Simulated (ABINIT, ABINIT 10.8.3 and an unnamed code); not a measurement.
**Do two plane-wave codes agree on LiBr (Fm-3m)?**

Aim: repeat a many-body step on LiBr (Fm-3m) in a second program.

Main program and level: ABINIT 10.8.3 and the unnamed code; PBE and many-body steps on it, plane waves.

**1. Set-up**

It takes space group Fm-3m (No. 225, cubic). The conventional cell has a = 5.501 Å, b = 5.501 Å, c = 5.501 Å, α = 90.00°, β = 90.00°, γ = 90.00°. Nearest to Li lie 6 Br at 2.75 Å. Nearest to Br lie 6 Li at 2.75 Å. Farther neighbours and most contacts between anions are not listed.

The cell and positions come from the Crystallography Open Database and are kept as given unless a step says otherwise.

**2. Empty states on the mesh, 6×6×6 mesh, 769 bands**

This step: ABINIT 10.8.3; DFT, PBE, plane waves, norm-conserving pseudopotentials.

The sums over transitions need many empty states on a uniform mesh; this step solves for them.

Input file run.abi:

```
acell 3*1.0 Angstrom
rprim 
  0.000000000000 2.750650000000 2.750650000000
  2.750650000000 0.000000000000 2.750650000000
  2.750650000000 2.750650000000 0.000000000000
ntypat 2
znucl 3 35
natom 2
typat 1 2
xred 
  0.000000000000 0.000000000000 0.000000000000
  0.500000000000 0.500000000000 0.500000000000
pp_dirpath "pseudos"
pseudos "Li.upf, Br.upf"
ecut 33
ngkpt 6 6 6
nshiftk 1
shiftk 0 0 0
kptopt 1
chksymbreak 0
irdden 1
istwfk *1
nband 769
prtvol 0
optdriver 6
gwr_task "HDIAGO"
paral_kgb 0
occopt 1
indata_prefix "in"
outdata_prefix "out"
tmpdata_prefix "tmp"
```

Command:

```
$ OMP_NUM_THREADS=1 mpirun -n 8 abinit run.abi > log
```

Log:

```text
.Version 10.8.3 of ABINIT. v10.8.2 released Aug 2026.

 Symmetries : space group Fm -3 m (#225); Bravais cF (face-center cubic)
[... echo of the input left out ...]
== DATASET  1 ==================================================================
-   mpi_nproc: 8, omp_nthreads: 1 (-1 if OMP is not activated)

--- !DatasetInfo
iteration_state: {dtset: 1, }
dimensions: {natom: 2, nkpt: 16, mband: 769, nsppol: 1, nspinor: 1, nspden: 1, mpw: 2637, }
cutoff_energies: {ecut:  33.0, pawecutdg:  -1.0, }
[...]
Direct band gap semiconductor
 Fundamental gap:     4.938 (eV)
   VBM:     0.621 (eV) at k: [ 0.0000E+00,  0.0000E+00,  0.0000E+00]
   CBM:     5.559 (eV) at k: [ 0.0000E+00,  0.0000E+00,  0.0000E+00]
 Direct gap:         4.938 (eV) at k: [ 0.0000E+00,  0.0000E+00,  0.0000E+00]

== END DATASET(S) ==============================================================
================================================================================

 -outvars: echo values of variables after computation  --------
           etotal      0.0000000000E+00
            nband         769
             nkpt          16
          spgroup         225
 [... the other variables as echoed above ...]

 Calculation completed.
```

Run time: 88 s. Hardware: 8 MPI ranks of Arm Neoverse N1, shared host; peak memory 3.5 GiB.

This step gave:

```yaml
gap: 4.938 eV
k_of_the_valence_top: 0, 0, 0
k_of_the_conduction_bottom: 0, 0, 0
least_direct_gap: 4.938 eV
k_points_computed: 16
lowest_point_of_the_top_converged_band_above_the_valence_top: 389.3689 eV
```

On this mesh the gap is 4.938 eV.

The density comes from a self-consistent run that is not shown.

**3. Screening, 6×6×6 mesh, 313 bands, screening to 283 eV**

The RPA dielectric matrix is built and inverted for each q.

This step: RPA screening on PBE, plane waves, norm-conserving pseudopotentials.

Changes to run.abi since step 2:

```diff
@@ -20,10 +20,11 @@
 chksymbreak 0
-irdden 1
 istwfk *1
-nband 769
-prtvol 0
-optdriver 6
-gwr_task "HDIAGO"
-paral_kgb 0
 occopt 1
+irdwfk 1
+optdriver 3
+nband 313
+ecuteps 10.4
+inclvkb 2
+awtr 1
+symchi 1
 indata_prefix "in"
```

Log:

```text
.Version 10.8.3 of ABINIT. v10.8.2 released Aug 2026.

 Symmetries : space group Fm -3 m (#225); Bravais cF (face-center cubic)
[... echo of the input left out ...]
== DATASET  1 ==================================================================
-   mpi_nproc: 8, omp_nthreads: 1 (-1 if OMP is not activated)

--- !DatasetInfo
iteration_state: {dtset: 1, }
dimensions: {natom: 2, nkpt: 16, mband: 313, nsppol: 1, nspinor: 1, nspden: 1, mpw: 2637, }
cutoff_energies: {ecut:  33.0, pawecutdg:  -1.0, }
electrons: {nelect:   1.00000000E+01, charge:   0.00000000E+00, occopt:   1.00000000E+00, tsmear:   1.00000000E-02, }

 SCREENING: Calculation of the susceptibility and dielectric matrices

 Based on a program developped by R.W. Godby, V. Olevano, G. Onida, and L. Reining.
 Incorporated in ABINIT by V. Olevano, G.-M. Rignanese, and M. Torrent.
.Using double precision arithmetic ; gwpc =  8

[... cell and pseudopotentials left out ...]
--------------------------------------------------------------------------------

 ==== K-mesh for the wavefunctions ====
 Number of points in the irreducible wedge :    16
[... list of points left out ...]
 Together with 48 symmetry operations and time-reversal symmetry
 yields   216 points in the full Brillouin Zone.

 ==== Q-mesh for the screening function ====
 Number of points in the irreducible wedge :    16
[... list of points left out ...]
 Together with 48 symmetry operations and time-reversal symmetry
 yields   216 points in the full Brillouin Zone.

 setmesh: FFT mesh size selected  =    30x   30x   30
          total number of points  =        27000

 vcoul_init : cutoff-mode = AUXILIARY_FUNCTION
 q-points for optical limit:   1
     1)      0.000010    0.000020    0.000030

- screening: taking advantage of time-reversal symmetry
- Maximum band index for partially occupied states nbvw = 5
- Remaining bands to be divided among processors   nbcw = 308
- Number of bands treated by each node ~38

 Number of electrons calculated from density =   10.0000; Expected =   10.0000
 average of density, n =  0.035601
 r_s =    1.8857
 omega_plasma =   18.2008 [eV]

 calculating chi0 at frequencies [eV] :
  1    0.000000E+00    0.000000E+00
  2    0.000000E+00    1.820075E+01

--------------------------------------------------------------------------------
  q-point number  1        q = ( 0.000000, 0.000000, 0.000000) [r.l.u.]
--------------------------------------------------------------------------------
[... chi0 elements left out ...]
 For q-point:  0.000010 0.000020 0.000030
  dielectric constant =   3.1699
  dielectric constant without local fields =   3.7701

  Average fulfillment of the sum rule on Im[epsilon] for q-point    1 :     98.46  [%]
[... wings left out ...]
  q-point number  2        q = ( 0.166667, 0.000000, 0.000000) [r.l.u.]
--------------------------------------------------------------------------------
[... chi0 elements left out ...]
  Average fulfillment of the sum rule on Im[epsilon] for q-point    2 :    102.66  [%]

 [... 14 further q-points ...]
```

The job ended after 14 min (8 MPI ranks; peak memory 3.9 GiB; 1.9 h of CPU time).

Numbers from this step:

```yaml
eps_infinity_with_local_fields_on_this_mesh_along_the_program_s_q_direction: 3.170
the_same_without_local_fields: 3.770
plasma_frequency: 18.20 eV
plane_waves_in_the_screening_matrix: 459
```

Local fields lower ε∞ by 16 %.

**4. ABINIT, norm-conserving, Godby-Needs plasmon pole**

The self-energy is evaluated for the states that the input lists, and the levels follow from it, in one-shot runs by the linearised quasiparticle equation.

This step: G0W0 on PBE, plane waves, norm-conserving pseudopotentials.

Changes to run.abi since step 3:

```diff
@@ -23,8 +23,15 @@
 irdwfk 1
-optdriver 3
+optdriver 4
 nband 313
+gwcalctyp 0
+ecutsigx 33
+symsigma 1
+nkptgw 1
+kptgw 
+  0.0000000000 0.0000000000 0.0000000000
+bdgw 
+  3 9
 ecuteps 10.4
-inclvkb 2
-awtr 1
-symchi 1
+irdscr 1
+ppmodel 1
 indata_prefix "in"
```

Log:

```text
.Version 10.8.3 of ABINIT. v10.8.2 released Aug 2026.

 Symmetries : space group Fm -3 m (#225); Bravais cF (face-center cubic)
[... echo of the input left out ...]
== DATASET  1 ==================================================================
-   mpi_nproc: 8, omp_nthreads: 1 (-1 if OMP is not activated)

--- !DatasetInfo
iteration_state: {dtset: 1, }
dimensions: {natom: 2, nkpt: 16, mband: 313, nsppol: 1, nspinor: 1, nspden: 1, mpw: 2637, }
cutoff_energies: {ecut:  33.0, pawecutdg:  -1.0, }
electrons: {nelect:   1.00000000E+01, charge:   0.00000000E+00, occopt:   1.00000000E+00, tsmear:   1.00000000E-02, }

 SIGMA: Calculation of the GW corrections

 Based on a program developped by R.W. Godby, V. Olevano, G. Onida, and L. Reining.
 Incorporated in ABINIT by V. Olevano, G.-M. Rignanese, and M. Torrent.
.Using double precision arithmetic ; gwpc =  8

[... cell and pseudopotentials left out ...]
--------------------------------------------------------------------------------

 ==== K-mesh for the wavefunctions ====
 Number of points in the irreducible wedge :    16
[... list of points left out ...]
 Together with 48 symmetry operations and time-reversal symmetry
 yields   216 points in the full Brillouin Zone.

 ==== Q-mesh for screening function ====
 Number of points in the irreducible wedge :    16
[... list of points left out ...]
 Together with 48 symmetry operations and time-reversal symmetry
 yields   216 points in the full Brillouin Zone.

 vcoul_init : cutoff-mode = AUXILIARY_FUNCTION
 q-points for optical limit:   1
     1)      0.000010    0.000020    0.000030
 setmesh: FFT mesh size selected  =    40x   40x   40
          total number of points  =        64000

 Number of electrons calculated from density =   10.0000; Expected =   10.0000
 average of density, n =  0.035601
 r_s =    1.8857
 omega_plasma =   18.2008 [eV]

 === KS Band Gaps ===
  >>>> For spin  1
   Minimum direct gap =   4.9381 [eV], located at k-point      :   0.0000  0.0000  0.0000
   Fundamental gap    =   4.9381 [eV], Top of valence bands at :   0.0000  0.0000  0.0000
                                       Bottom of conduction at :   0.0000  0.0000  0.0000
 SIGMA fundamental parameters:
 PLASMON POLE MODEL  1
 number of plane-waves for SigmaX                 2637
 number of plane-waves for SigmaC and W            459
 number of plane-waves for wavefunctions          2637
 number of bands                                   313
 number of independent spin polarizations            1
 number of spinorial components                      1
 number of k-points in IBZ                          16
 number of q-points in IBZ                          16
 number of symmetry operations                      48
 number of k-points in BZ                          216
 number of q-points in BZ                          216
 number of frequencies for dSigma/dE                 9
 frequency step for dSigma/dE [eV]                0.25
 number of omega for Sigma on real axis              0
 max omega for Sigma on real axis  [eV]           0.00
 zcut for avoiding poles [eV]                     0.10

 EPSILON^-1 parameters (SCR file):
 dimension of the eps^-1 matrix on file            459
 dimension of the eps^-1 matrix used               459
 number of plane-waves for wavefunctions          2637
 number of bands                                   313
 number of q-points in IBZ                          16
 number of frequencies                               2
 number of real frequencies                          1
 number of imag frequencies                          1

 matrix elements of self-energy operator (all in [eV])

 Perturbative Calculation

--- !SelfEnergy_ee
iteration_state: {dtset: 1, }
kpoint     : [   0.000,    0.000,    0.000, ]
spin       : 1
KS_gap     :    4.938
QP_gap     :    7.153
Delta_QP_KS:    2.215
data: !SigmaeeData |
     Band     E0 <VxcDFT>   SigX SigC(E0)      Z dSigC/dE  Sig(E)    E-E0       E
        3   0.621 -13.197 -16.770   1.525   0.804  -0.243 -14.844  -1.648  -1.026
        4   0.621 -13.197 -16.770   1.525   0.804  -0.243 -14.844  -1.648  -1.026
        5   0.621 -13.197 -16.770   1.525   0.804  -0.243 -14.844  -1.648  -1.026
        6   5.559  -8.505  -4.368  -3.462   0.840  -0.190  -7.937   0.567   6.127
        7  11.140  -8.415  -3.746  -3.779   0.833  -0.201  -7.674   0.741  11.881
        8  11.140  -8.415  -3.746  -3.779   0.833  -0.201  -7.674   0.741  11.881
        9  11.140  -8.415  -3.746  -3.779   0.833  -0.201  -7.674   0.741  11.881

== END DATASET(S) ==============================================================
================================================================================

 -outvars: echo values of variables after computation  --------
           etotal      0.0000000000E+00
            nband         313
             nkpt          16
          spgroup         225
 [... the other variables as echoed above ...]

 Calculation completed.
```

Elapsed: 80 s, on 8 MPI ranks; peak memory 4.7 GiB; 11 min of CPU time.

Numbers from this step:

```yaml
g0w0_gap_on_the_points_computed: 7.153 eV
starting_gap_on_the_mesh: 4.938 eV
k_of_the_valence_top: 0, 0, 0
k_of_the_conduction_bottom: 0, 0, 0
z_at_the_valence_top: 0.804
z_at_the_conduction_bottom: 0.84
least_direct_g0w0_gap_on_the_computed_points: 7.153 eV
```

The gap on the mesh goes from 4.94 eV to 7.15 eV, a correction of +2.21 eV.

**5. Screening, 6×6×6 mesh, 313 bands, screening to 283 eV**

This step: RPA screening on PBE, plane waves, norm-conserving pseudopotentials.

Changes to run.abi since step 4:

```diff
@@ -23,15 +23,14 @@
 irdwfk 1
-optdriver 4
+optdriver 3
 nband 313
-gwcalctyp 0
-ecutsigx 33
-symsigma 1
-nkptgw 1
-kptgw 
-  0.0000000000 0.0000000000 0.0000000000
-bdgw 
-  3 9
 ecuteps 10.4
-irdscr 1
-ppmodel 1
+inclvkb 2
+awtr 1
+symchi 1
+gwcalctyp 2
+nfreqre 16
+freqremax 40 eV
+nfreqim 8
+spmeth 1
+nomegasf 120
 indata_prefix "in"
```

Log:

```text
.Version 10.8.3 of ABINIT. v10.8.2 released Aug 2026.

 Symmetries : space group Fm -3 m (#225); Bravais cF (face-center cubic)
[... echo of the input left out ...]
== DATASET  1 ==================================================================
-   mpi_nproc: 8, omp_nthreads: 1 (-1 if OMP is not activated)

--- !DatasetInfo
iteration_state: {dtset: 1, }
dimensions: {natom: 2, nkpt: 16, mband: 313, nsppol: 1, nspinor: 1, nspden: 1, mpw: 2637, }
cutoff_energies: {ecut:  33.0, pawecutdg:  -1.0, }
electrons: {nelect:   1.00000000E+01, charge:   0.00000000E+00, occopt:   1.00000000E+00, tsmear:   1.00000000E-02, }

 SCREENING: Calculation of the susceptibility and dielectric matrices

 Based on a program developped by R.W. Godby, V. Olevano, G. Onida, and L. Reining.
 Incorporated in ABINIT by V. Olevano, G.-M. Rignanese, and M. Torrent.
.Using double precision arithmetic ; gwpc =  8

[... cell and pseudopotentials left out ...]
--------------------------------------------------------------------------------

 ==== K-mesh for the wavefunctions ====
 Number of points in the irreducible wedge :    16
[... list of points left out ...]
 Together with 48 symmetry operations and time-reversal symmetry
 yields   216 points in the full Brillouin Zone.

 ==== Q-mesh for the screening function ====
 Number of points in the irreducible wedge :    16
[... list of points left out ...]
 Together with 48 symmetry operations and time-reversal symmetry
 yields   216 points in the full Brillouin Zone.

 setmesh: FFT mesh size selected  =    30x   30x   30
          total number of points  =        27000

 vcoul_init : cutoff-mode = AUXILIARY_FUNCTION
 q-points for optical limit:   1
     1)      0.000010    0.000020    0.000030

- screening: taking advantage of time-reversal symmetry
- Maximum band index for partially occupied states nbvw = 5
- Remaining bands to be divided among processors   nbcw = 308
- Number of bands treated by each node ~38

 Number of electrons calculated from density =   10.0000; Expected =   10.0000
 average of density, n =  0.035601
 r_s =    1.8857
 omega_plasma =   18.2008 [eV]

 calculating chi0 at frequencies [eV] :
  1    0.000000E+00    0.000000E+00
  2    2.666667E+00    0.000000E+00
  3    5.333333E+00    0.000000E+00
[...]
23    0.000000E+00    4.635414E+01
 24    0.000000E+00    6.526714E+01

--------------------------------------------------------------------------------
  q-point number  1        q = ( 0.000000, 0.000000, 0.000000) [r.l.u.]
--------------------------------------------------------------------------------
[... chi0 elements left out ...]
  [... further frequencies ...]

 No. of calculated frequencies >  15, stop printing
 For q-point:  0.000010 0.000020 0.000030
  dielectric constant =   3.2231
  dielectric constant without local fields =   3.8410

  Average fulfillment of the sum rule on Im[epsilon] for q-point    1 :     98.47  [%]
[... wings left out ...]
  q-point number  2        q = ( 0.166667, 0.000000, 0.000000) [r.l.u.]
--------------------------------------------------------------------------------
[... chi0 elements left out ...]
  [... further frequencies ...]

 No. of calculated frequencies >  15, stop printing
  Average fulfillment of the sum rule on Im[epsilon] for q-point    2 :    102.66  [%]

 [... 14 further q-points ...]
```

The job ended after 24 min (8 MPI ranks; peak memory 5.5 GiB).

Numbers from this step:

```yaml
eps_infinity_with_local_fields_on_this_mesh_along_the_program_s_q_direction: 3.223
the_same_without_local_fields: 3.841
plasma_frequency: 18.20 eV
plane_waves_in_the_screening_matrix: 459
```

[end of part 1 of 2]

[Paths, hosts, dates, memory and timing lines, banners, echoed tables and standing remarks are left out of the program output.]

[Logs are printed without paths, hosts, clocks, repeated set-up lines and the standing remarks that a program may print on its own settings, such as how far it seeks lower states.]

[Runs of the session that timed out or met a known fault of the program may be left out.]

[Hosts, paths, dates, database ids (printed as entryN), source tags and the programs' standing remarks are cut or masked in the printed files.]

[G0W0 gaps are taken among the corrected bands and points alone; a level outside them can change the order at an edge.]

[Where the unnamed code stands beside ABINIT at settings called matched, ABINIT's density can come from a denser mesh and the files from another edition; pairs whose starting gaps differed by over 0.03 eV were left out, so agreement reads better than it is.]
